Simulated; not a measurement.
# Ag (Fm-3m) as a conductor: channels at the Fermi level, part 3 of 3

Is Ag (Fm-3m) a good ballistic conductor?

unnamed code; plane-wave DFT, PBE, fully relativistic PAW files, spin-orbit coupling; ballistic transport by layer matching (Landauer), zero bias.

So far, lead conductance per cell (G₀): step 3 (current along the normal of (100)) 0.915.

## Step 5: Current along the normal of (111)

The cell is set up so that its first two vectors span the (111) plane. A perfect crystal passes every channel, so the count of right-moving states at the Fermi level is the result.

System of this step: Ag. The structure is cubic, space group Fm-3m (No. 225). Conventional cell: a = 4.085 Å, b = 4.085 Å, c = 4.085 Å, α = 90.00°, β = 90.00°, γ = 90.00°. Ag has 12 Ag at 2.89 Å nearest. built on the (1 1 1) plane.

Contents of input.yaml:

```yaml
crystal:
  lattice:
    - [2.8888847545, 0.0, 0.0]
    - [-1.4444423773, 2.501847586, 0.0]
    - [0.0, 0.0, 7.0762935743]
  atoms:
    - { symbol: Ag, position: [0.0, 0.0, 0.0] }
    - { symbol: Ag, position: [0.3333333333, 0.6666666667, 0.3333333333] }
    - { symbol: Ag, position: [0.6666666667, 0.3333333333, 0.6666666667] }
hamiltonian:
  xc: pbe
  pseudopotentials: { kind: paw_fr }
scf:
  occupations: { method: fermi_dirac, width: 0.1 }
magnetization:
  noncollinear: true
  spin_orbit: true
kpoints:
  mp_grid: { grid: [16, 16, 6] }
output:
  transmission:
    leads: [[0, 0]]
    kmesh: [28, 28]
    e_range: [-0.27, 0.27]
    de: 0.036
```

Launch:

```sh
> dft run input.yaml --threads 2 --pin off --max-ram 4096MiB --backend cpu --events-out ev --progress --plain --runs-dir out
```

Numbers of over 12 decimals in the logs are rounded to 6 here.

What it wrote:

```text
[...]
Crystal: 3 atoms, lattice volume = 51.144 Å³
Basis set: ecut = 420 eV, 995 PW (Γ)
Bands: 70, of which v1, the nominal top of the filled ones, is band 57 counted from 1 (56 counted from 0)
Symmetry: 36 space group operations + 36 with time reversal
[...]
k-points: 162 of 1536
Projection manifold: j_resolved (fully-relativistic pseudo-atomic orbitals)
[...]
SCF iter   1: F=—  HF=-22779.436686 eV  |F-HF|=—  |Δ(HF+E_count)|=         —  Δρ=6.98e-2  dr2=2.67e0  dr2_m=0.00e0 (ungated)  ethr=3.10e-3  |M|=0.00e0 ∫|m|=0.00e0 μB  |m|>n=0.0e0 m-floor=0.0e0 τ_xc=0.0e0  β_m=0.30  ⟨swp⟩=7.7  Hψ=27187  notcnv=0  defer=282
[...]
SCF iter   8: F=-22778.700056 eV  HF=-22778.700056 eV  |F-HF|=2.18e-9  |Δ(HF+E_count)|=   4.62e-8  Δρ=5.54e-6  dr2=1.37e-8  dr2_m=0.00e0 (ungated)  ethr=1.75e-10  |M|=0.00e0 ∫|m|=0.00e0 μB  |m|>n=0.0e0 m-floor=0.0e0 τ_xc=0.0e0  ⟨swp⟩=7.9  Hψ=17498  notcnv=0
SCF 1 converged in 8 iterations: F = -22778.700056 eV  dr2 = 1.37e-8
[...]
transmission: 72 of 720 steps passed
transmission: 144 of 720 steps passed
[...]
transmission: 720 of 720 steps passed
SCF converged after 8 iterations
Magnetization: |M| = 0.0000 μB,  M = (+0.0000, +0.0000, +0.0000) μB
Absolute magnetization: 0.0000 μB (∫|m|)
  site 0: m = (+0.0000, +0.0000, +0.0000) μB, |m| = 0.0000 μB  (R = 1.19 Å)
  site 1: m = (+0.0000, +0.0000, +0.0000) μB, |m| = 0.0000 μB  (R = 1.19 Å)
  site 2: m = (+0.0000, +0.0000, +0.0000) μB, |m| = 0.0000 μB  (R = 1.19 Å)
Free energy (F): -22778.700056 eV
[...]
Internal energy: -22778.675196 eV  (E = F + TS)
E sigma→0 (E₀):  -22778.687626 eV
Entropy (-TS):   -0.024859 eV (-8.286 meV/atom)
Fermi energy:    17.395648 eV
[...]
--- Band table (eV; the first three rows and the last of 162) ---
  k-point 0: bands = [... 53 lower, 14.1617, 14.1617, 14.1617, 14.1915, 14.1915, 14.1915, 14.1915, 25.3301, ... 9 higher]
  k-point 1: bands = [... 53 lower, 13.9953, 14.1287, 14.1287, 14.3750, 14.3750, 15.2022, 15.2022, 23.3811, ... 9 higher]
  k-point 2: bands = [... 53 lower, 13.8309, 14.2789, 14.2789, 14.5046, 14.5046, 16.3469, 16.3469, 21.7500, ... 9 higher]
  k-point 161: bands = [... 53 lower, 14.4752, 20.2228, 20.2228, 20.2228, 20.2228, 21.7298, 21.7298, 22.1107, ... 9 higher]
--- Transmission ---
  basis      : 61 plane waves across, 9 finite elements along
  points     : 80, standing for a mesh of 28 x 28
[...]
crystal 0  : Ag3, at the sites [0, 0], period 7.0763 Å: whole cells are its period
[...]
filled         : 33.4 meV under the level at which it is neutral
    channels       : 1.568878e0 of both spins
[...]
slowest decay  : 0.0262 /Å at (0.0714, 0.0000)
```

Wall time 9.9 min (2 threads of Arm Neoverse N1, shared host); peak memory 0.95 GiB; 14 min of CPU time.

Numbers from this step:

* free energy: -22778.7001 eV
* energy at zero smearing: -22778.6876 eV
* Fermi energy: 17.40 eV
* cell area: 7.228 Å²
* ballistic conductance of the lead: 8.45e14 S/m²
* estimated errors of the lead's conductance: 0, 4, 0.2 % (band edges, k-mesh, distance from neutral)
* lead conductance per cell: 0.7880 G₀

Both spins together. Table of open channels, zone mean, lead by energy, zero at the Fermi level:

```
energy (eV)  open channels, zone mean, lead
     -0.270                            1.58
     -0.234                            1.58
     -0.198                            1.58
     -0.162                            1.58
     -0.126                            1.58
     -0.090                            1.58
     -0.054                            1.58
     -0.018                            1.58
      0.018                            1.57
      0.054                            1.57
      0.090                            1.57
      0.126                            1.57
      0.162                            1.63
      0.198                            1.69
      0.234                            1.72
      0.270                            1.72
```

Open channels over k1 and k2. At -0.0180 eV from the Fermi level (the log's summary may quote the solved energy on the other side of it), spin spinor.

Ten even steps from '0' (0.00) to '9' (2.00), each cell a mean:
```
9999999999999999900000000007
9999999999999999940000000000
9999999999999999996000000000
9999999999999999999800000000
9999999999999999999992000000
9999999999999999999999500000
9999999999999999999999970000
9999999999999999999999999100
9999999999999699999999999933
9999999999994044999999999999
9999999999997000999999999999
9999999999999220299999999999
9559999999999994999999999999
9003999999999999999999999999
9000199999999999999999999999
9000007999999999999999999999
9000000599999999999999999999
9000000029999999999999999999
9000000000899999999999999999
9000000000069999999999999999
9500000000009999999999999999
9977777777779999999999999999
```
Columns: k1 (b1) from -0.5 to 0.464; rows upwards: k2 (b2) from -0.5 to 0.464.

Spin spinor, k parallel (0, 0); listed up to 1.5 Å⁻¹. The Im kz of the slowest decaying states by energy, zero at the Fermi level:

```csv
energy (eV),decay 1 (Å⁻¹),decay 2 (Å⁻¹),decay 3 (Å⁻¹),decay 4 (Å⁻¹)
-0.270,0.0715,0.799,0.810,1.01
-0.234,0.0779,0.802,0.812,1.01
-0.198,0.0837,0.805,0.815,1.01
-0.162,0.0890,0.808,0.818,1.01
-0.126,0.0939,0.811,0.821,1.01
-0.090,0.0984,0.814,0.823,1.01
-0.054,0.103,0.817,0.826,1.01
-0.018,0.107,0.819,0.828,1.01
0.018,0.110,0.822,0.831,1.01
0.054,0.114,0.825,0.833,1.02
0.090,0.117,0.828,0.836,1.02
0.126,0.120,0.830,0.838,1.02
0.162,0.123,0.833,0.841,1.02
0.198,0.126,0.835,0.843,1.02
0.234,0.129,0.838,0.845,1.02
0.270,0.131,0.840,0.848,1.02
```

Slowest decay crystal 0 over k1 and k2. At -0.0180 eV from the Fermi level (the log's summary may quote the solved energy on the other side of it), spin spinor.

Ten even steps from '_' (0.000) to '@' (0.733), each cell a mean:
```
__________________________________::--============--::__
__________________________________..--++**%%@@%%##**==::
____________________________________..==**%%@@@@%%##**--
________________________________________--##@@@@@@@@##--
__________________________________________::##%%@@@@%%--
____________________________________________..++######--
______________________________________________..==**++--
__________________________________________________::==::
____________________________________________________....
__________________________..____________________________
__________________________......________________________
______________________________..________________________
________________________________________________________
__::--..________________________________________________
__--++++--______________________________________________
__--######==..__________________________________________
__--%%%%%%%%**..________________________________________
__--%%@@@@@@@@**::______________________________________
__--**%%@@@@@@%%**--____________________________________
__::++**##%%@@%%##++--__________________________________
____--====++**++++==--::________________________________
________________________________________________________
```
Columns: k1 (b1) from -0.5 to 0.464; rows upwards: k2 (b2) from -0.5 to 0.464.

The ballistic conductance of the lead is 8.4e14 S/m², 6.4 % under the 9.0e14 S/m² of the last finished run, no more than the error estimates, leads' steps apart, of 4.7 and 4 % together.

## Step 6: Current along the normal of (100), with changed settings

A repeat with a deliberate mistake in the input, to see how the program answers it.

This step: plane-wave DFT, PBE, fully relativistic PAW files, spin-orbit coupling; ballistic transport by layer matching (Landauer), zero bias; changed: crystal.lattice = "Lattice", scf.max_iter = 75.

System of this step: Ag. The structure is cubic, space group Fm-3m (No. 225). Conventional cell: a = 4.085 Å, b = 4.085 Å, c = 4.085 Å, α = 90.00°, β = 90.00°, γ = 90.00°. Nearest to Ag lie 12 Ag at 2.89 Å. built on the (1 0 0) plane.

input.yaml, the sections that differ from step 5:

```yaml
crystal:
  Lattice:
    - [2.8888847545, 0.0, 0.0]
    - [0.0, 2.8888847545, 0.0]
    - [0.0, 0.0, 4.0855]
  atoms:
    - { symbol: Ag, position: [0.0, 0.0, 0.0] }
    - { symbol: Ag, position: [0.5, 0.5, 0.5] }
scf:
  occupations: { method: fermi_dirac, width: 0.1 }
  max_iter: 75
kpoints:
  mp_grid: { grid: [14, 14, 10] }
output:
  transmission:
    leads: [[0, 0]]
    kmesh: [26, 26]
    e_range: [-0.27, 0.27]
    de: 0.036
# hamiltonian, magnetization: as in step 5
```

What it wrote:

```text
Error: YAML parse error: error: line 2 column 3: unknown field `Lattice`, expected one of checkpoint, saddle_side, structure_sha256, lattice, periodic, space_group, setting, atoms, reduce_to_primitive, conventional_axes, supercell, defects, symmetry, host
 --> <input>:2:3
  |
1 | crystal:
2 |   Lattice:
  |   ^ unknown field `Lattice`, expected one of checkpoint, saddle_side, structure_sha256, lattice, periodic, space_group, setting, atoms, reduce_to_primitive, conventional_axes, supercell, defects, symmetry, host
3 |     - [2.8888847545, 0.0, 0.0]
4 |     - [0.0, 2.8888847545, 0.0]
  |
```

It took 0.03 s on 2 threads; peak memory 0.018 GiB.

The program refused the input before any cycle.

The program's message: “Error: YAML parse error: error: line 2 column 3: unknown field `Lattice`, expected one of checkpoint, saddle_side, structure_sha256, lattice, periodic, space_group, setting, atoms, reduce_to_primitive …”

A key was misspelt on purpose.

## Step 7: Current along the normal of (100), with changed settings (run 2)

A repeat with other settings, which the program refuses.

This step: plane-wave DFT, PBE, fully relativistic PAW files, spin-orbit coupling; ballistic transport by layer matching (Landauer), zero bias; changed: accuracy = "low", crystal.symmetry = {"detect": false}, scf.algorithm = "direct_min".

input.yaml, the sections that differ from step 6:

```yaml
crystal:
  lattice:
    - [2.8888847545, 0.0, 0.0]
    - [0.0, 2.8888847545, 0.0]
    - [0.0, 0.0, 4.0855]
  atoms:
    - { symbol: Ag, position: [0.0, 0.0, 0.0] }
    - { symbol: Ag, position: [0.5, 0.5, 0.5] }
  symmetry: { detect: false }
scf:
  occupations: { method: fermi_dirac, width: 0.1 }
  algorithm: direct_min
accuracy: low
# hamiltonian, magnetization, kpoints, output: as in step 6
```

What it wrote:

```text
Engine: dft, aarch64-unknown-linux-gnu
Pseudopotentials: kind: paw_fr
Pseudopotential: Ag, paw_fr, valence charge 19, recommended cutoff 420 eV (normal), Ag.paw#standard-fr
Functional definition: PBE
  parameter kappa = 0.804
  parameter beta = 0.066725
  exchange = pbe_x(kappa = kappa, mu = beta*pi^2/3)
  correlation = pbe_c(beta = beta)
non-collinear run that drives no moment, with spin-orbit: no starting moment large enough to seed its density (crystal.atoms[].spin), no starting occupations that ask for one, no magnetisation constraint and no magnetic field, so the semilocal B_xc is pinned to zero
Error: memory limit exceeded: the `scf loop` phase needs 17.63 GiB against the run's memory maximum of 4.00 GiB; largest carriers: free-energy minimisation 15.24 GiB, wavefunctions 1.79 GiB, unmodelled-tail allowance 0.30 GiB, non-local projections 0.14 GiB, plane-wave basis 0.09 GiB; non-local projections is the array of inner products of the pseudopotential's projectors with the orbitals, which an SCF loop keeps be [...]
with nothing else changed it takes a maximum of at least 17.63 GiB, with nothing to spare, and 19.40 GiB leaves up to a tenth: --max-ram 19.40GiB where that set the maximum, else more of the term that did, and with no share typed, where 19.40 GiB is over 0.88 of the host's memory or its container's limit, a share of 0.88 or more that holds the maximum too (--max-ram-frac F), where one does; The budget is ten eleventh [...]
```

Wall time 0.99 s (2 threads); peak memory 0.32 GiB.

The input was rejected at the start.

The program's message: “Error: memory limit exceeded: the `scf loop` phase needs 17.63 GiB against the run's memory maximum of 4.00 GiB; largest carriers: free-energy minimisation 15.24 GiB, wavefunctions 1.79 GiB, unmodelle …”

## Step 8: What came out

| Quantity | Value |
| --- | --- |
| Sharvin conductance along the normal of (100) | 8.5e14 S/m² |
| Sharvin conductance along the normal of (110) | 9.0e14 S/m² |
| Sharvin conductance along the normal of (111) | 8.4e14 S/m² |

In words: Ag (Fm-3m) conducts ballistically at 0.84 to 0.90×10¹⁵ S/m², near copper's free-electron value, G0 k_F²/4π = 1.14×10¹⁵ S/m² for k_F = 1.36 Å⁻¹. The mean over these directions is 0.87×10¹⁵ S/m²; for a spherical Fermi surface 3/(4 G/A) would give ρλ = 8.7×10⁻¹⁶ Ω m², and narrow wires want a small ρλ. The best direction conducts 6.8 % more than the worst; with an error estimate of up to 4.8 % on each value, that isn't resolved. A ballistic conductance counts channels; it says nothing of how often electrons scatter.

[Logs are printed without paths, hosts, clocks, repeated set-up lines and the standing remarks that a program may print on its own settings, such as how far it seeks lower states.]

[Hosts, paths, dates, database ids (printed as entryN), source tags and the programs' standing remarks are cut or masked in the printed files.]
